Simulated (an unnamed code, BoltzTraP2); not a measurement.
# Strain and the band edges of O

Wanted: volume and shear deformation potentials of O, with elastic constants from the same runs. The cell was relaxed beforehand at this level; its volume lies 1.9 % under that of the starting entry.

Main program and level: unnamed code; DFT LDA, scalar-relativistic, plane waves, PAW.

## Step 1: The starting structure

The structure is monoclinic, space group P2/c (No. 13). Conventional cell: a = 3.978 Å, b = 3.910 Å, c = 2.944 Å, α = 90.00°, β = 111.14°, γ = 90.00°. Nearest to O lie 1 O at 1.20 Å.

## Step 2: Tighter thresholds

The runs that follow take small differences, which need a base closer to rest than an ordinary relaxation gives.

input.yaml

```yaml
crystal:
  lattice:
    - [3.9776621866, 0.0, -0.0327428434]
    - [0.0, 3.9102689732, 0.0]
    - [-1.0390406093, 0.0, 2.754934199]
  atoms:
    - { symbol: O, position: [0.3387648234, 0.6852323199, 0.671475393] }
    - { symbol: O, position: [0.6612351766, 0.6852323199, 0.828524607] }
    - { symbol: O, position: [0.6612351766, 0.3147676801, 0.328524607] }
    - { symbol: O, position: [0.3387648234, 0.3147676801, 0.171475393] }
kpoints:
  mp_grid: { grid: [8, 8, 10] }
hamiltonian:
  xc: lda
scf:
  occupations: { method: fixed }
output:
  forces: true
  stress: true
  eigenvalues: true
relax:
  adjacent_minimum: "off"
  f_tol: 0.001
  max_steps: 60
  cell: { stress_tol: 0.01 }
```

Run with:

```bash
$ dft run input.yaml --threads 2 --pin off --max-ram 5120MiB --backend cpu --events-out ev --progress --plain --runs-dir out
```

Numbers of over 12 decimals in the logs are rounded to 6 here.

The log of the run:

```text
Engine: dft, aarch64-unknown-linux-gnu
Pseudopotentials: kind: paw
Pseudopotential: O, paw, valence charge 6, recommended cutoff 420 eV (normal), O.paw
Functional definition: SPW92
  exchange = slater_x
  correlation = pw_c
Crystal: 4 atoms, lattice volume = 42.716 Å³
Basis set: ecut = 420 eV, 833 PW (Γ)
[...]
cell:  # Å, volume = 42.7324 Å³
    - [3.987837, -2.5238853066713464e-18, -0.044109]
    - [-2.501462391258294e-18, 3.913003, -2.470828734373075e-18]
    - [-1.049611, -1.0761023351288007e-18, 2.750088]
  atoms:
    - { symbol: O, position: [0.338753, 0.685149, 0.669847] }
    - { symbol: O, position: [0.661247, 0.685149, 0.830153] }
    - { symbol: O, position: [0.661247, 0.314851, 0.330153] }
    - { symbol: O, position: [0.338753, 0.314851, 0.169847] }
[key lines of the parts left out:]
SCF converged after 4 iterations
Free energy (F): -2210.858617 eV
Fermi energy:    2.410818 eV
P = ⅓ Tr σ = -0.0007 GPa (-0.007 kbar)
```

Elapsed: 53 s, on 2 threads of Arm Neoverse V2, shared host; peak memory 0.39 GiB.

Relaxation path:

```tsv
step	energy less that of the first step (eV)	largest force component (eV/Å)	pressure (GPa)	volume (Å³)
1	0.0000	0.0019	0.01	42.72
2	0.0003	0.0019	0.02	42.79
3	0.0010	0.0041	-0.01	42.87
4	0.0009	0.0057	0.00	42.85
5	0.0009	0.0003	0.00	42.86
6*	0.0003	0.0008	0.02	42.86
7	0.0001	0.0012	-0.01	42.80
8	-0.0002	0.0056	0.03	42.76
9	0.0001	0.0005	0.00	42.79
10	0.0000	0.0001	0.00	42.77
11*	-0.0001	0.0003	0.00	42.77
12	-0.0002	0.0002	0.00	42.74
13	-0.0002	0.0004	0.00	42.75
14*	-0.0001	0.0004	0.00	42.75
15	-0.0002	0.0013	0.00	42.73
16	-0.0001	0.0001	0.00	42.73
17*	-0.0001	0.0001	0.00	42.73
18	-0.0001	0.0001	0.00	42.73
19*	-0.0001	0.0001	0.00	42.73
```

Relaxation steps marked * repeat the geometry before them on a plane-wave basis chosen anew for their cell, so energy and pressure can jump there. Relaxation steps 4, 8 were tried and not accepted.

The run keeps the 4 symmetry operations that it works with, so distortions that break them were not tested.

```tsv
cell as run	before	after	change
a (Å)	3.978	3.988	+0.3 %
b (Å)	3.910	3.913	+0.1 %
c (Å)	2.944	2.944	-0.0 %
β (°)	111.14	111.52	+0.3 %
volume (Å³/atom)	10.68	10.68	+0.0 %
```

The relaxed structure:

```xyz
4
Lattice="3.9878 0.0000 -0.0441 0.0000 3.9130 0.0000 -1.0496 0.0000 2.7501" Properties=species:S:1:pos:R:3 pbc="T T T"
O     0.6478    2.6810    1.8272
O     1.7656    2.6810    2.2538
O     2.2904    1.2320    0.8788
O     1.1726    1.2320    0.4522
```

This step gave:

```yaml
free_energy: -2210.8586 eV
pressure: -7.43e-4 GPa
energy_per_atom: -552.7147 eV
volume_per_atom: 10.68 Å³
vbm_k: 0, -0.5, 0
cbm_k: -0.5, -0.5, 0
gap_on_the_ground_state_mesh: 0.8715 eV
direct_gap_on_the_ground_state_mesh: 0.9895 eV
```

The cell grew by 0.0 % in volume.

## Step 3: Curvature at the band edges

The curvature is taken from levels at small steps around each extremum, in 13 directions and at two step lengths.

input.yaml

```yaml
crystal:
  lattice:
    - [3.9878374521, 0.0, -0.0441094123]
    - [0.0, 3.913003174, 0.0]
    - [-1.0496109756, 0.0, 2.7500878649]
  atoms:
    - { symbol: O, position: [0.3387530203, 0.6851494565, 0.6698472006] }
    - { symbol: O, position: [0.6612469797, 0.6851494565, 0.8301527994] }
    - { symbol: O, position: [0.6612469797, 0.3148505435, 0.3301527994] }
    - { symbol: O, position: [0.3387530203, 0.3148505435, 0.1698472006] }
kpoints:
  mp_grid: { grid: [8, 8, 10] }
hamiltonian:
  xc: lda
scf:
  occupations: { method: gaussian, width: 0.01 }
  n_extra_bands: 10
output:
  eigenvalues: true
  eigenstates:
    kpoints:
      - [-0.5, -0.5, 0.0]
      - [-0.494922528, -0.5, -0.001336406]
      - [-0.5, -0.49501781, 0.0]
      - [-0.500056162, -0.5, 0.003501521]
      - [-0.496409685, -0.496477059, -0.000944982]
      - [-0.496409685, -0.503522941, -0.000944982]
      - [-0.496449397, -0.5, 0.001530967]
      - [-0.496369972, -0.5, -0.003420931]
      [... 204 more points cut here ...]
checkpoint:
  read: start.run
  write: ck
  compress: false
  write_wavefunctions: false
  write_every: 100000
```

The log of the run:

```text
[...]
Crystal: 4 atoms, lattice volume = 42.732 Å³
Basis set: ecut = 420 eV, 837 PW (Γ)
Bands: 22, of which v1, the nominal top of the filled ones, is band 12 counted from 1 (11 counted from 0)
Symmetry: 4 space group operations
[...]
k-points: 210 of 640
[...]
--- Band table (eV; the first three rows and the last of 210) ---
  k-point 0: bands = [... 8 lower, -2.2441, -2.1722, 1.7253, 1.7616, 4.3982, 4.4632, 11.4387, 13.9275, ... 6 higher]
  k-point 1: bands = [... 8 lower, -2.3486, -2.1355, 1.6591, 1.7174, 4.3894, 4.4388, 11.6271, 13.7901, ... 6 higher]
  k-point 2: bands = [... 8 lower, -2.5905, -2.1034, 1.4465, 1.6838, 4.2166, 4.4888, 12.0343, 13.6437, ... 6 higher]
  k-point 209: bands = [... 8 lower, -1.8790, -1.8790, 0.7104, 0.7104, 4.8440, 4.8440, 12.5717, 12.5717, ... 6 higher]
[key lines of the parts left out:]
SCF converged after 2 iterations
Free energy (F): -2210.858617 eV
Fermi energy:    2.846549 eV
```

It took 5.2 s on 2 threads; peak memory 0.38 GiB.

Numbers from this step:

- gap: 0.8715 eV
- least direct gap at the extrema: 0.9895 eV

Principal masses from central differences at 0.008 and 0.03 1/Å; none where several bands meet, where no mass tensor could be fitted or where the gap at the point is too small for a parabola. Band extrema:

```tsv
band	point	k1	k2	k3	valleys in the zone	degeneracy	E - E_VBM (eV)	direct gap there (eV)	m1 (m_e)	m2 (m_e)	m3 (m_e)	DOS mass of one valley (m_e)	conductivity mass (m_e)	non-parabolicity (1/eV)
conduction	C	-0.5	-0.5	0	1	1	0.8715	0.9895	0.297	0.519	2.14	0.691	0.521	-
conduction	(-0.69,0,0.39)	0.3071	0	0.3892	2	1	1.423	2.428	1.21	1.44	2.83	1.7	1.6	-
valence	Z	0	-0.5	0	1	1	0	1.207	0.911	1.04	7.24	1.9	1.37	-
valence	C	-0.5	-0.5	0	1	1	-0.118	0.9895	0.276	2.62	7.23	1.74	0.725	-
```

The refined gap is 0.872 eV, within a few meV of the value on the ground-state mesh.

## Step 4: Strained cell: uniform, +0.5 %

Uniform scaling of the cell gives the volume potentials and the stiffness against it.

The cell differs from the one that the last finished run ended in (a 3.988 → 4.008 Å, b 3.913 → 3.933 Å, c 2.944 → 2.958 Å).

input.yaml

```yaml
crystal:
  lattice:
    - [4.0077766394, 0.0, -0.0443299594]
    - [0.0, 3.9325681899, 0.0]
    - [-1.0548590305, 0.0, 2.7638383042]
  atoms:
    - { symbol: O, position: [0.3387530203, 0.6851494565, 0.6698472006] }
    - { symbol: O, position: [0.6612469797, 0.6851494565, 0.8301527994] }
    - { symbol: O, position: [0.6612469797, 0.3148505435, 0.3301527994] }
    - { symbol: O, position: [0.3387530203, 0.3148505435, 0.1698472006] }
kpoints:
  mp_grid: { grid: [6, 6, 8] }
hamiltonian:
  xc: lda
scf:
  occupations: { method: gaussian, width: 0.01 }
  n_extra_bands: 7
output:
  forces: true
  stress: true
  eigenvalues: true
  eigenstates:
    kpoints: [[0.5, 0.5, 0.0], [-0.307060233, 0.0, -0.389201729], [0.0, 0.5, 0.0]]
  write_potential: true
  volumetric_format: npy
relax:
  adjacent_minimum: "off"
  f_tol: 0.002
  max_steps: 30
```

The log of the run:

```text
[...]
--- Relaxed structure (4 steps of the walk, 4 accepted, 0 SCFs on fresh bases) ---
  F+E_penalty+E_count = -2210.85783398 eV   max|allowed force component| = 1.533e-3 eV/Å
  atoms:
    - { symbol: O, position: [0.339542, 0.683695, 0.670246] }
    - { symbol: O, position: [0.660458, 0.683695, 0.829754] }
    - { symbol: O, position: [0.660458, 0.316305, 0.329754] }
    - { symbol: O, position: [0.339542, 0.316305, 0.170246] }
[key lines of the parts left out:]
SCF converged after 3 iterations
Free energy (F): -2210.857834 eV
Fermi energy:    2.704410 eV
P = ⅓ Tr σ = -0.3062 GPa (-3.062 kbar)
```

Elapsed: 6.7 s, on 2 threads; peak memory 0.33 GiB; 13 s of CPU time.

Step by step:

```tsv
step	energy less that of the first step (eV)	largest force component (eV/Å)
1	0.0000	0.4002
2	-0.0030	0.1257
3	-0.0033	0.0015
4	-0.0033	0.0015
```

The run keeps the 4 symmetry operations that it works with, so distortions that break them were not tested.

The relaxed structure:

```
O
1.0
     4.00778    0.00000   -0.04433
     0.00000    3.93257    0.00000
    -1.05486    0.00000    2.76384
O
4
Direct
  0.33954 0.68369 0.67025
  0.66046 0.68369 0.82975
  0.66046 0.31631 0.32975
  0.33954 0.31631 0.17025
```

From the run's Fermi level; bands 1 to 12 are filled. Levels at the listed points:

```tsv
k1	k2	k3	band 10 (eV)	band 11 (eV)	band 12 (eV)	band 13 (eV)	band 14 (eV)	band 15 (eV)
0.5	0.5	0	-5.456	-0.595	-0.5811	0.4351	1.622	7.541
-0.3071	0	-0.3892	-5.232	-1.607	-1.428	1.014	1.674	8.218
0	0.5	0	-5.366	-0.9286	-0.4351	0.7682	1.383	9.453
```

The pressure is -0.31 GPa.

First to last step the energy falls by 0.003 eV; the largest move, 0.006 Å, is that of O3 and 3 other atoms alike.

## Step 5: Strained cell: uniform, -0.5 %

The opposite sign, so that central differences cancel the even orders.

The cell differs from the one that the last finished run ended in (a 4.008 → 3.968 Å, b 3.933 → 3.893 Å, c 2.958 → 2.929 Å).

Edit input.yaml of step 4 so:

```diff
@@ -2,5 +2,5 @@
   lattice:
-    - [4.0077766394, 0.0, -0.0443299594]
-    - [0.0, 3.9325681899, 0.0]
-    - [-1.0548590305, 0.0, 2.7638383042]
+    - [3.9678982649, 0.0, -0.0438888653]
+    - [0.0, 3.8934381582, 0.0]
+    - [-1.0443629207, 0.0, 2.7363374256]
   atoms:
```

The log of the run:

```text
[...]
Crystal: 4 atoms, lattice volume = 42.095 Å³
Basis set: ecut = 420 eV, 825 PW (Γ)
Bands: 19, of which v1, the nominal top of the filled ones, is band 12 counted from 1 (11 counted from 0)
Symmetry: 4 space group operations
[...]
k-points: 104 of 288
[...]
--- Relaxed structure (5 steps of the walk, 5 accepted, 0 SCFs on fresh bases) ---
  F+E_penalty+E_count = -2210.85765587 eV   max|allowed force component| = 7.262e-4 eV/Å
  atoms:
    - { symbol: O, position: [0.337960, 0.686569, 0.669436] }
    - { symbol: O, position: [0.662040, 0.686569, 0.830564] }
    - { symbol: O, position: [0.662040, 0.313431, 0.330564] }
    - { symbol: O, position: [0.337960, 0.313431, 0.169436] }
[key lines of the parts left out:]
SCF converged after 3 iterations
Free energy (F): -2210.857656 eV
Fermi energy:    2.992125 eV
P = ⅓ Tr σ = 0.3561 GPa (3.561 kbar)
```

The job ended after 7.8 s (2 threads; peak memory 0.33 GiB).

Relaxation path:

```tsv
step	energy less that of the first step (eV)	largest force component (eV/Å)
1	0.0000	0.4177
2	-0.0030	0.1235
3	-0.0033	0.0022
4	-0.0033	0.0021
5	-0.0033	0.0007
```

Forces are held to the 4 operations that the run works with; a distortion that breaks them can't arise in this run.

Final coordinates:

```xyz
4
Lattice="3.9679 0.0000 -0.0439 0.0000 3.8934 0.0000 -1.0444 0.0000 2.7363" Properties=species:S:1:pos:R:3 pbc="T T T"
O     0.6419    2.6731    1.8170
O     1.7595    2.6731    2.2436
O     2.2817    1.2203    0.8755
O     1.1640    1.2203    0.4488
```

From the run's Fermi level; bands 1 to 12 are filled. Levels at the listed points:

```tsv
k1	k2	k3	band 10 (eV)	band 11 (eV)	band 12 (eV)	band 13 (eV)	band 14 (eV)	band 15 (eV)
0.5	0.5	0	-5.474	-0.6054	-0.5283	0.4359	1.625	7.59
-0.3071	0	-0.3892	-5.253	-1.614	-1.455	0.9609	1.673	8.276
0	0.5	0	-5.374	-0.9013	-0.4359	0.7729	1.364	9.748
```

The pressure is 0.36 GPa.

## Step 6: Strained cell: along x, +0.5 %

A stretch along x gives the potentials and stresses for that axis.

The cell differs from the one that the last finished run ended in (a 3.968 → 4.008 Å, b 3.893 → 3.913 Å, c 2.929 → 2.945 Å).

Edit input.yaml of step 5 so:

```diff
@@ -2,5 +2,5 @@
   lattice:
-    - [3.9678982649, 0.0, -0.0438888653]
-    - [0.0, 3.8934381582, 0.0]
-    - [-1.0443629207, 0.0, 2.7363374256]
+    - [4.0077766394, 0.0, -0.0441094123]
+    - [0.0, 3.913003174, 0.0]
+    - [-1.0548590305, 0.0, 2.7500878649]
   atoms:
```

The log of the run:

```text
[...]
Crystal: 4 atoms, lattice volume = 42.946 Å³
Basis set: ecut = 420 eV, 841 PW (Γ)
Bands: 19, of which v1, the nominal top of the filled ones, is band 12 counted from 1 (11 counted from 0)
Symmetry: 4 space group operations
[...]
k-points: 104 of 288
[...]
--- Relaxed structure (5 steps of the walk, 5 accepted, 0 SCFs on fresh bases) ---
  F+E_penalty+E_count = -2210.85829363 eV   max|allowed force component| = 1.049e-3 eV/Å
  atoms:
    - { symbol: O, position: [0.339449, 0.685075, 0.669521] }
    - { symbol: O, position: [0.660551, 0.685075, 0.830479] }
    - { symbol: O, position: [0.660551, 0.314925, 0.330479] }
    - { symbol: O, position: [0.339449, 0.314925, 0.169521] }
[key lines of the parts left out:]
SCF converged after 3 iterations
Free energy (F): -2210.858294 eV
Fermi energy:    2.798911 eV
P = ⅓ Tr σ = -0.0679 GPa (-0.679 kbar)
```

Elapsed: 7.8 s, on 2 threads; peak memory 0.33 GiB.

Step by step:

```tsv
step	energy less that of the first step (eV)	largest force component (eV/Å)
1	0.0000	0.3697
2	-0.0016	0.0917
3	-0.0021	0.0034
4	-0.0021	0.0033
5	-0.0021	0.0010
```

Forces are held to the 4 operations that the run works with; a distortion that breaks them can't arise in this run.

From the run's Fermi level; bands 1 to 12 are filled. Levels at the listed points:

```tsv
k1	k2	k3	band 10 (eV)	band 11 (eV)	band 12 (eV)	band 13 (eV)	band 14 (eV)	band 15 (eV)
0.5	0.5	0	-5.462	-0.5949	-0.5621	0.4362	1.619	7.544
-0.3071	0	-0.3892	-5.241	-1.608	-1.436	0.9925	1.67	8.223
0	0.5	0	-5.371	-0.9091	-0.4362	0.7681	1.379	9.566
```

The relaxation ends 0.5 meV an atom lower, with a largest force component of 0.0010 eV/Å.

## Step 7: Strained cell: along x, -0.5 %

The same strain reversed: the difference of the two runs gives the linear term.

The cell differs from the one that the last finished run ended in (a 4.008 → 3.968 Å; other edges change by under 0.2 %).

Edit input.yaml of step 6 so:

```diff
@@ -2,5 +2,5 @@
   lattice:
-    - [4.0077766394, 0.0, -0.0441094123]
+    - [3.9678982649, 0.0, -0.0441094123]
     - [0.0, 3.913003174, 0.0]
-    - [-1.0548590305, 0.0, 2.7500878649]
+    - [-1.0443629207, 0.0, 2.7500878649]
   atoms:
```

The log of the run:

```text
[...]
Crystal: 4 atoms, lattice volume = 42.519 Å³
Basis set: ecut = 420 eV, 833 PW (Γ)
Bands: 19, of which v1, the nominal top of the filled ones, is band 12 counted from 1 (11 counted from 0)
Symmetry: 4 space group operations
[...]
k-points: 104 of 288
[...]
--- Relaxed structure (5 steps of the walk, 5 accepted, 0 SCFs on fresh bases) ---
  F+E_penalty+E_count = -2210.85838524 eV   max|allowed force component| = 2.940e-4 eV/Å
  atoms:
    - { symbol: O, position: [0.338052, 0.685200, 0.670172] }
    - { symbol: O, position: [0.661948, 0.685200, 0.829828] }
    - { symbol: O, position: [0.661948, 0.314800, 0.329828] }
    - { symbol: O, position: [0.338052, 0.314800, 0.170172] }
[key lines of the parts left out:]
SCF converged after 2 iterations
Free energy (F): -2210.858385 eV
Fermi energy:    2.894977 eV
P = ⅓ Tr σ = 0.1006 GPa (1.006 kbar)
```

Run time: 8 s. Hardware: 2 threads; peak memory 0.33 GiB; 16 s of CPU time.

Relaxation path:

```tsv
step	energy less that of the first step (eV)	largest force component (eV/Å)
1	0.0000	0.3830
2	-0.0017	0.0853
3	-0.0022	0.0131
4	-0.0022	0.0003
5	-0.0022	0.0003
```

Forces are held to the 4 operations that the run works with; a distortion that breaks them can't arise in this run.

From the run's Fermi level; bands 1 to 12 are filled. Levels at the listed points:

```tsv
k1	k2	k3	band 10 (eV)	band 11 (eV)	band 12 (eV)	band 13 (eV)	band 14 (eV)	band 15 (eV)
0.5	0.5	0	-5.468	-0.606	-0.5462	0.4351	1.628	7.588
-0.3071	0	-0.3892	-5.244	-1.612	-1.446	0.9834	1.678	8.272
0	0.5	0	-5.369	-0.9207	-0.4351	0.7738	1.369	9.63
```

The relaxation ends 0.5 meV an atom lower, with a largest force component of 2.9e-4 eV/Å.

## Step 8: Strained cell: along y, +0.5 %

A stretch along y gives the potentials and stresses for that axis.

The cell differs from the one that the last finished run ended in (a 3.968 → 3.988 Å, b 3.913 → 3.933 Å; other edges change by under 0.2 %).

Edit input.yaml of step 7 so:

```diff
@@ -2,5 +2,5 @@
   lattice:
-    - [3.9678982649, 0.0, -0.0441094123]
-    - [0.0, 3.913003174, 0.0]
-    - [-1.0443629207, 0.0, 2.7500878649]
+    - [3.9878374521, 0.0, -0.0441094123]
+    - [0.0, 3.9325681899, 0.0]
+    - [-1.0496109756, 0.0, 2.7500878649]
   atoms:
```

The log of the run:

```text
[...]
Crystal: 4 atoms, lattice volume = 42.946 Å³
Basis set: ecut = 420 eV, 845 PW (Γ)
Bands: 19, of which v1, the nominal top of the filled ones, is band 12 counted from 1 (11 counted from 0)
Symmetry: 4 space group operations
[...]
k-points: 104 of 288
[...]
--- Relaxed structure (3 steps of the walk, 3 accepted, 0 SCFs on fresh bases) ---
  F+E_penalty+E_count = -2210.85836161 eV   max|allowed force component| = 7.028e-4 eV/Å
  atoms:
    - { symbol: O, position: [0.338747, 0.684270, 0.669855] }
    - { symbol: O, position: [0.661253, 0.684270, 0.830145] }
    - { symbol: O, position: [0.661253, 0.315730, 0.330145] }
    - { symbol: O, position: [0.338747, 0.315730, 0.169855] }
[key lines of the parts left out:]
SCF converged after 4 iterations
Free energy (F): -2210.858362 eV
Fermi energy:    2.801048 eV
P = ⅓ Tr σ = -0.0743 GPa (-0.743 kbar)
```

The job ended after 5 s (2 threads; peak memory 0.33 GiB).

From the run's Fermi level; bands 1 to 12 are filled. Levels at the listed points:

```tsv
k1	k2	k3	band 10 (eV)	band 11 (eV)	band 12 (eV)	band 13 (eV)	band 14 (eV)	band 15 (eV)
0.5	0.5	0	-5.457	-0.6136	-0.5557	0.4448	1.628	7.556
-0.3071	0	-0.3892	-5.233	-1.62	-1.446	0.9955	1.68	8.25
0	0.5	0	-5.362	-0.9172	-0.4448	0.7822	1.379	9.522
```

## Step 9: Strained cell: along y, -0.5 %

The same strain reversed: the difference of the two runs gives the linear term.

The cell differs from the one that the last finished run ended in (b 3.933 → 3.893 Å).

Edit input.yaml of step 8 so:

```diff
@@ -3,3 +3,3 @@
     - [3.9878374521, 0.0, -0.0441094123]
-    - [0.0, 3.9325681899, 0.0]
+    - [0.0, 3.8934381582, 0.0]
     - [-1.0496109756, 0.0, 2.7500878649]
```

The log of the run:

```text
[...]
Crystal: 4 atoms, lattice volume = 42.519 Å³
Basis set: ecut = 420 eV, 837 PW (Γ)
Bands: 19, of which v1, the nominal top of the filled ones, is band 12 counted from 1 (11 counted from 0)
Symmetry: 4 space group operations
[...]
k-points: 104 of 288
[...]
--- Relaxed structure (3 steps of the walk, 3 accepted, 0 SCFs on fresh bases) ---
  F+E_penalty+E_count = -2210.85834782 eV   max|allowed force component| = 4.293e-4 eV/Å
  atoms:
    - { symbol: O, position: [0.338758, 0.685997, 0.669856] }
    - { symbol: O, position: [0.661242, 0.685997, 0.830144] }
    - { symbol: O, position: [0.661242, 0.314003, 0.330144] }
    - { symbol: O, position: [0.338758, 0.314003, 0.169856] }
[key lines of the parts left out:]
SCF converged after 4 iterations
Free energy (F): -2210.858348 eV
Fermi energy:    2.892761 eV
P = ⅓ Tr σ = 0.1010 GPa (1.010 kbar)
```

Elapsed: 4.9 s, on 2 threads; peak memory 0.33 GiB; 9.6 s of CPU time.

From the run's Fermi level; bands 1 to 12 are filled. Levels at the listed points:

```tsv
k1	k2	k3	band 10 (eV)	band 11 (eV)	band 12 (eV)	band 13 (eV)	band 14 (eV)	band 15 (eV)
0.5	0.5	0	-5.473	-0.5864	-0.5524	0.4266	1.619	7.575
-0.3071	0	-0.3892	-5.252	-1.601	-1.436	0.9799	1.667	8.244
0	0.5	0	-5.377	-0.9128	-0.4266	0.7595	1.369	9.675
```

(Continued in part 2 of 2.)

[Launcher and loader lines and one remark on files are left out of these logs.]

[Logs are printed without paths, hosts, clocks, repeated set-up lines and the standing remarks that a program may print on its own settings, such as how far it seeks lower states.]

[Hosts, paths, dates, database ids (printed as entryN), source tags and the programs' standing remarks are cut or masked in the printed files.]
